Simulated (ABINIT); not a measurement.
# BP (F-43m): G0W0 in ABINIT against the plane-wave cutoff

Aim: move the plane-wave cutoff of a G0W0 run on BP (F-43m) over a wide range.

Method: PBE and many-body steps on it, plane waves, in ABINIT 10.8.3.

This is a report of a sequence of runs, with most program output left out.

### Step 1. The structure

It takes space group F-43m (No. 216, cubic). The conventional cell has a = 4.538 Å, b = 4.538 Å, c = 4.538 Å, α = 90.00°, β = 90.00°, γ = 90.00°. B has 4 P at 1.97 Å nearest. Nearest to P lie 4 B at 1.97 Å. Farther neighbours are not listed.

The cell and positions come from the Crystallography Open Database and are kept as given unless a step says otherwise.

### Step 2. Empty states on the mesh, 6×6×6 mesh, 65 bands

This step: ABINIT 10.8.3; DFT, PBE, plane waves, norm-conserving pseudopotentials.

The sums over transitions need many empty states on a uniform mesh; this step solves for them.

Contents of run.abi:

```
acell 3*1.0 Angstrom
rprim 
  0.000000000000 2.269000000000 2.269000000000
  2.269000000000 0.000000000000 2.269000000000
  2.269000000000 2.269000000000 0.000000000000
ntypat 2
znucl 5 15
natom 2
typat 1 2
xred 
  0.000000000000 0.000000000000 0.000000000000
  0.250000000000 0.250000000000 0.250000000000
pp_dirpath "pseudos"
pseudos "B.upf, P.upf"
ecut 34
ngkpt 6 6 6
nshiftk 1
shiftk 0 0 0
kptopt 1
chksymbreak 0
irdden 1
istwfk *1
nband 65
prtvol 0
optdriver 6
gwr_task "HDIAGO"
paral_kgb 0
occopt 1
indata_prefix "in"
outdata_prefix "out"
tmpdata_prefix "tmp"
```

On the command line:

```
$ OMP_NUM_THREADS=1 mpirun -n 4 abinit run.abi > log
```

Elapsed: 22 s, on 4 MPI ranks of Arm Neoverse N1, shared host; peak memory 0.72 GiB.

This step gave:

| Item | Value |
| --- | --- |
| gap | 1.347 eV |
| k of the valence top | 0, 0, 0 |
| k of the conduction bottom | 0.5, 0.5, 0 |
| least direct gap | 3.407 eV |
| k points computed | 16 |
| lowest point of the top converged band, above the valence top | 75.1664 eV |

On this mesh the gap is 1.347 eV.

The density comes from a self-consistent run that is not shown.

### Step 3. Empty states on the mesh, 6×6×6 mesh, 25 bands

Changes to run.abi since step 2:

```diff
@@ -14,3 +14,3 @@
 pseudos "B.upf, P.upf"
-ecut 34
+ecut 20
 ngkpt 6 6 6
@@ -22,3 +22,3 @@
 istwfk *1
-nband 65
+nband 25
 prtvol 0
```

Run time: 5.8 s. Hardware: 4 MPI ranks; peak memory 0.32 GiB.

This step gave:

| Property | Result |
| --- | --- |
| gap | 1.314 eV |
| k of the valence top | 0, 0, 0 |
| k of the conduction bottom | 0.5, 0.5, 0 |
| least direct gap | 3.398 eV |
| k points computed | 16 |
| lowest point of the top converged band, above the valence top | 25.78 eV |

On this mesh the gap is 1.314 eV.

### Step 4. Empty states on the mesh, 6×6×6 mesh, 21 bands

Changes to run.abi since step 3:

```diff
@@ -14,3 +14,3 @@
 pseudos "B.upf, P.upf"
-ecut 20
+ecut 27
 ngkpt 6 6 6
@@ -20,10 +20,10 @@
 chksymbreak 0
+iscf -2
 irdden 1
 istwfk *1
-nband 25
+nband 21
+nbdbuf 4
+tolwfr 1e-09
+nstep 60
 prtvol 0
-optdriver 6
-gwr_task "HDIAGO"
-paral_kgb 0
-occopt 1
 indata_prefix "in"
```

It took 4.7 s on 4 MPI ranks; peak memory 0.23 GiB; 19 s of CPU time.

This step gave:

```yaml
gap: 1.343 eV
k_of_the_valence_top: 0, 0, 0
k_of_the_conduction_bottom: 0.5, 0.5, 0
least_direct_gap: 3.406 eV
k_points_computed: 16
lowest_point_of_the_top_converged_band_above_the_valence_top: 25.80 eV
```

On this mesh the gap is 1.343 eV.

### Step 5. Empty states on the mesh, 6×6×6 mesh, 21 bands

Changes to run.abi since step 4:

```diff
@@ -14,3 +14,3 @@
 pseudos "B.upf, P.upf"
-ecut 27
+ecut 42
 ngkpt 6 6 6
```

It took 6.6 s on 4 MPI ranks; peak memory 0.25 GiB.

This step gave:

```yaml
gap: 1.348 eV
k_of_the_valence_top: 0, 0, 0
k_of_the_conduction_bottom: 0.5, 0.5, 0
least_direct_gap: 3.407 eV
k_points_computed: 16
lowest_point_of_the_top_converged_band_above_the_valence_top: 25.81 eV
```

On this mesh the gap is 1.348 eV.

### Step 6. Screening, 6×6×6 mesh, 17 bands, screening to 106.1 eV

The RPA dielectric matrix is built and inverted for each q.

This step: RPA screening on PBE, plane waves, norm-conserving pseudopotentials.

Changes to run.abi since step 5:

```diff
@@ -14,3 +14,3 @@
 pseudos "B.upf, P.upf"
-ecut 42
+ecut 20
 ngkpt 6 6 6
@@ -20,10 +20,11 @@
 chksymbreak 0
-iscf -2
-irdden 1
 istwfk *1
-nband 21
-nbdbuf 4
-tolwfr 1e-09
-nstep 60
-prtvol 0
+occopt 1
+irdwfk 1
+optdriver 3
+nband 17
+ecuteps 3.9
+inclvkb 2
+awtr 1
+symchi 1
 indata_prefix "in"
```

Elapsed: 7.2 s, on 4 MPI ranks; peak memory 0.29 GiB.

This step gave:

```
ε∞ with local fields, on this mesh, along the program's q direction : 9.762
the same without local fields                                       : 10.70
plasma frequency                                                    : 21.73 eV
plane waves in the screening matrix                                 : 59
```

Local fields lower ε∞ by 9 %.

### Step 7. 20 Ha

This step: G0W0 on PBE, plane waves, norm-conserving pseudopotentials.

Changes to run.abi since step 6:

```diff
@@ -23,8 +23,17 @@
 irdwfk 1
-optdriver 3
+optdriver 4
 nband 17
+gwcalctyp 0
+ecutsigx 20
+symsigma 1
+nkptgw 2
+kptgw 
+  0.0000000000 0.0000000000 0.0000000000
+  0.5000000000 0.5000000000 0.0000000000
+bdgw 
+  2 7
+  3 6
 ecuteps 3.9
-inclvkb 2
-awtr 1
-symchi 1
+irdscr 1
+ppmodel 1
 indata_prefix "in"
```

Run time: 3.2 s. Hardware: 4 MPI ranks; peak memory 0.33 GiB; 13 s of CPU time.

This step gave:

```
G0W0 gap on the points computed              : 1.893 eV
starting gap on the mesh                     : 1.314 eV
k of the valence top                         : 0, 0, 0
k of the conduction bottom                   : 0.5, 0.5, 0
Z at the valence top                         : 0.8
Z at the conduction bottom                   : 0.812
least direct G0W0 gap on the computed points : 4.258 eV
```

### Step 8. Screening, 6×6×6 mesh, 17 bands, screening to 106.1 eV

This step: RPA screening on PBE, plane waves, norm-conserving pseudopotentials.

Changes to run.abi since step 7:

```diff
@@ -14,3 +14,3 @@
 pseudos "B.upf, P.upf"
-ecut 20
+ecut 27
 ngkpt 6 6 6
@@ -23,17 +23,8 @@
 irdwfk 1
-optdriver 4
+optdriver 3
 nband 17
-gwcalctyp 0
-ecutsigx 20
-symsigma 1
-nkptgw 2
-kptgw 
-  0.0000000000 0.0000000000 0.0000000000
-  0.5000000000 0.5000000000 0.0000000000
-bdgw 
-  2 7
-  3 6
 ecuteps 3.9
-irdscr 1
-ppmodel 1
+inclvkb 2
+awtr 1
+symchi 1
 indata_prefix "in"
```

Run time: 6.5 s. Hardware: 4 MPI ranks; peak memory 0.33 GiB; 26 s of CPU time.

Numbers from this step:

| Quantity | Value |
| --- | --- |
| ε∞ with local fields, on this mesh, along the program's q direction | 9.712 |
| the same without local fields | 10.65 |
| plasma frequency | 21.73 eV |
| plane waves in the screening matrix | 59 |

### Step 9. 27 Ha

The self-energy is evaluated for the states that the input lists, and the levels follow from it, in one-shot runs by the linearised quasiparticle equation.

This step: G0W0 on PBE, plane waves, norm-conserving pseudopotentials.

Changes to run.abi since step 8:

```diff
@@ -23,8 +23,17 @@
 irdwfk 1
-optdriver 3
+optdriver 4
 nband 17
+gwcalctyp 0
+ecutsigx 27
+symsigma 1
+nkptgw 2
+kptgw 
+  0.0000000000 0.0000000000 0.0000000000
+  0.5000000000 0.5000000000 0.0000000000
+bdgw 
+  2 7
+  3 6
 ecuteps 3.9
-inclvkb 2
-awtr 1
-symchi 1
+irdscr 1
+ppmodel 1
 indata_prefix "in"
```

Elapsed: 3.3 s, on 4 MPI ranks; peak memory 0.39 GiB; 13 s of CPU time.

This step gave:

```
G0W0 gap on the points computed              : 1.921 eV
starting gap on the mesh                     : 1.343 eV
k of the valence top                         : 0, 0, 0
k of the conduction bottom                   : 0.5, 0.5, 0
Z at the valence top                         : 0.799
Z at the conduction bottom                   : 0.812
least direct G0W0 gap on the computed points : 4.264 eV
```

The gap on the mesh goes from 1.34 eV to 1.92 eV, a correction of +0.58 eV.

### Step 10. Screening, 6×6×6 mesh, 17 bands, screening to 106.1 eV

This step: RPA screening on PBE, plane waves, norm-conserving pseudopotentials.

Changes to run.abi since step 9:

```diff
@@ -14,3 +14,3 @@
 pseudos "B.upf, P.upf"
-ecut 27
+ecut 34
 ngkpt 6 6 6
@@ -23,17 +23,8 @@
 irdwfk 1
-optdriver 4
+optdriver 3
 nband 17
-gwcalctyp 0
-ecutsigx 27
-symsigma 1
-nkptgw 2
-kptgw 
-  0.0000000000 0.0000000000 0.0000000000
-  0.5000000000 0.5000000000 0.0000000000
-bdgw 
-  2 7
-  3 6
 ecuteps 3.9
-irdscr 1
-ppmodel 1
+inclvkb 2
+awtr 1
+symchi 1
 indata_prefix "in"
```

The job ended after 13 s (4 MPI ranks; peak memory 0.41 GiB).

This step gave:

```yaml
eps_infinity_with_local_fields_on_this_mesh_along_the_program_s_q_direction: 9.703
the_same_without_local_fields: 10.64
plasma_frequency: 21.73 eV
plane_waves_in_the_screening_matrix: 59
```

### Step 11. 34 Ha

This step: G0W0 on PBE, plane waves, norm-conserving pseudopotentials.

Changes to run.abi since step 10:

```diff
@@ -23,8 +23,17 @@
 irdwfk 1
-optdriver 3
+optdriver 4
 nband 17
+gwcalctyp 0
+ecutsigx 34
+symsigma 1
+nkptgw 2
+kptgw 
+  0.0000000000 0.0000000000 0.0000000000
+  0.5000000000 0.5000000000 0.0000000000
+bdgw 
+  2 7
+  3 6
 ecuteps 3.9
-inclvkb 2
-awtr 1
-symchi 1
+irdscr 1
+ppmodel 1
 indata_prefix "in"
```

It took 3.7 s on 4 MPI ranks; peak memory 0.43 GiB.

This step gave:

```
G0W0 gap on the points computed              : 1.927 eV
starting gap on the mesh                     : 1.347 eV
k of the valence top                         : 0, 0, 0
k of the conduction bottom                   : 0.5, 0.5, 0
least direct G0W0 gap on the computed points : 4.265 eV
```

Against the run before, the gap moves by +0.006 eV.

### Step 12. Screening, 6×6×6 mesh, 17 bands, screening to 106.1 eV

This step: RPA screening on PBE, plane waves, norm-conserving pseudopotentials.

Changes to run.abi since step 11:

```diff
@@ -14,3 +14,3 @@
 pseudos "B.upf, P.upf"
-ecut 34
+ecut 42
 ngkpt 6 6 6
@@ -23,17 +23,8 @@
 irdwfk 1
-optdriver 4
+optdriver 3
 nband 17
-gwcalctyp 0
-ecutsigx 34
-symsigma 1
-nkptgw 2
-kptgw 
-  0.0000000000 0.0000000000 0.0000000000
-  0.5000000000 0.5000000000 0.0000000000
-bdgw 
-  2 7
-  3 6
 ecuteps 3.9
-irdscr 1
-ppmodel 1
+inclvkb 2
+awtr 1
+symchi 1
 indata_prefix "in"
```

It took 13 s on 4 MPI ranks; peak memory 0.42 GiB; 50 s of CPU time.

This step gave:

```yaml
eps_infinity_with_local_fields_on_this_mesh_along_the_program_s_q_direction: 9.703
the_same_without_local_fields: 10.64
plasma_frequency: 21.73 eV
plane_waves_in_the_screening_matrix: 59
```

### Step 13. 42 Ha

This step: G0W0 on PBE, plane waves, norm-conserving pseudopotentials.

Changes to run.abi since step 12:

```diff
@@ -23,8 +23,17 @@
 irdwfk 1
-optdriver 3
+optdriver 4
 nband 17
+gwcalctyp 0
+ecutsigx 42
+symsigma 1
+nkptgw 2
+kptgw 
+  0.0000000000 0.0000000000 0.0000000000
+  0.5000000000 0.5000000000 0.0000000000
+bdgw 
+  2 7
+  3 6
 ecuteps 3.9
-inclvkb 2
-awtr 1
-symchi 1
+irdscr 1
+ppmodel 1
 indata_prefix "in"
```

Run time: 4 s. Hardware: 4 MPI ranks; peak memory 0.53 GiB; 16 s of CPU time.

This step gave:

```
G0W0 gap on the points computed              : 1.926 eV
starting gap on the mesh                     : 1.348 eV
k of the valence top                         : 0, 0, 0
k of the conduction bottom                   : 0.5, 0.5, 0
least direct G0W0 gap on the computed points : 4.264 eV
```

Against the run before, the gap moves by −0.001 eV.

### Step 14. The runs together

Times are wall times on 4 MPI ranks of Arm Neoverse N1, shared host, good to a factor of about two. A run's time includes the screening step that it read.

| run | mesh | bands | screening cutoff (eV) | DFT gap (eV) | gap on the mesh (eV) | direct (eV) | ε∞ used | time |
| --- | --- | --- | --- | --- | --- | --- | --- | --- |
| 20 Ha | 6×6×6 | 17 | 106.1 | 1.314 | 1.893 | 4.258 | 9.76 | 10 s |
| 27 Ha | 6×6×6 | 17 | 106.1 | 1.343 | 1.921 | 4.264 | 9.71 | 9.8 s |
| 34 Ha | 6×6×6 | 17 | 106.1 | 1.347 | 1.927 | 4.265 | 9.70 | 16 s |
| 42 Ha | 6×6×6 | 17 | 106.1 | 1.348 | 1.926 | 4.264 | 9.70 | 17 s |

### Step 15. Outcome

```json
{
  "20 Ha": "1.893 eV",
  "27 Ha": "1.921 eV",
  "34 Ha": "1.927 eV",
  "42 Ha": "1.926 eV",
  "known limits": "not at the basis limit"
}
```

The setting moved: plane-wave cutoff. From 20 Ha to 42 Ha the gap moves by +0.03 eV. It holds to 0.03 eV from 27 Ha on. Bands and screening cutoff are coupled, so a series along one setting does not show full convergence. Bands and cutoff are finite, so the gap is not at the basis limit. The miss can reach some tenths of an eV and take either sign; the mesh is an error of its own. In the G0W0 runs levels were corrected at 2 k points alone, so a gap called «on the mesh» is the least over those, and an edge elsewhere would be missed.

[Paths, hosts, dates, memory and timing lines, banners, echoed tables and standing remarks are left out of the program output.]

[Logs are printed without paths, hosts, clocks, repeated set-up lines and the standing remarks that a program may print on its own settings, such as how far it seeks lower states.]

[Runs of the session that timed out or met a known fault of the program may be left out.]

[Hosts, paths, dates, database ids (printed as entryN), source tags and the programs' standing remarks are cut or masked in the printed files.]

[G0W0 gaps are taken among the corrected bands and points alone; a level outside them can change the order at an edge.]

[Where the unnamed code stands beside ABINIT at settings called matched, ABINIT's density can come from a denser mesh and the files from another edition; pairs whose starting gaps differed by over 0.03 eV were left out, so agreement reads better than it is.]
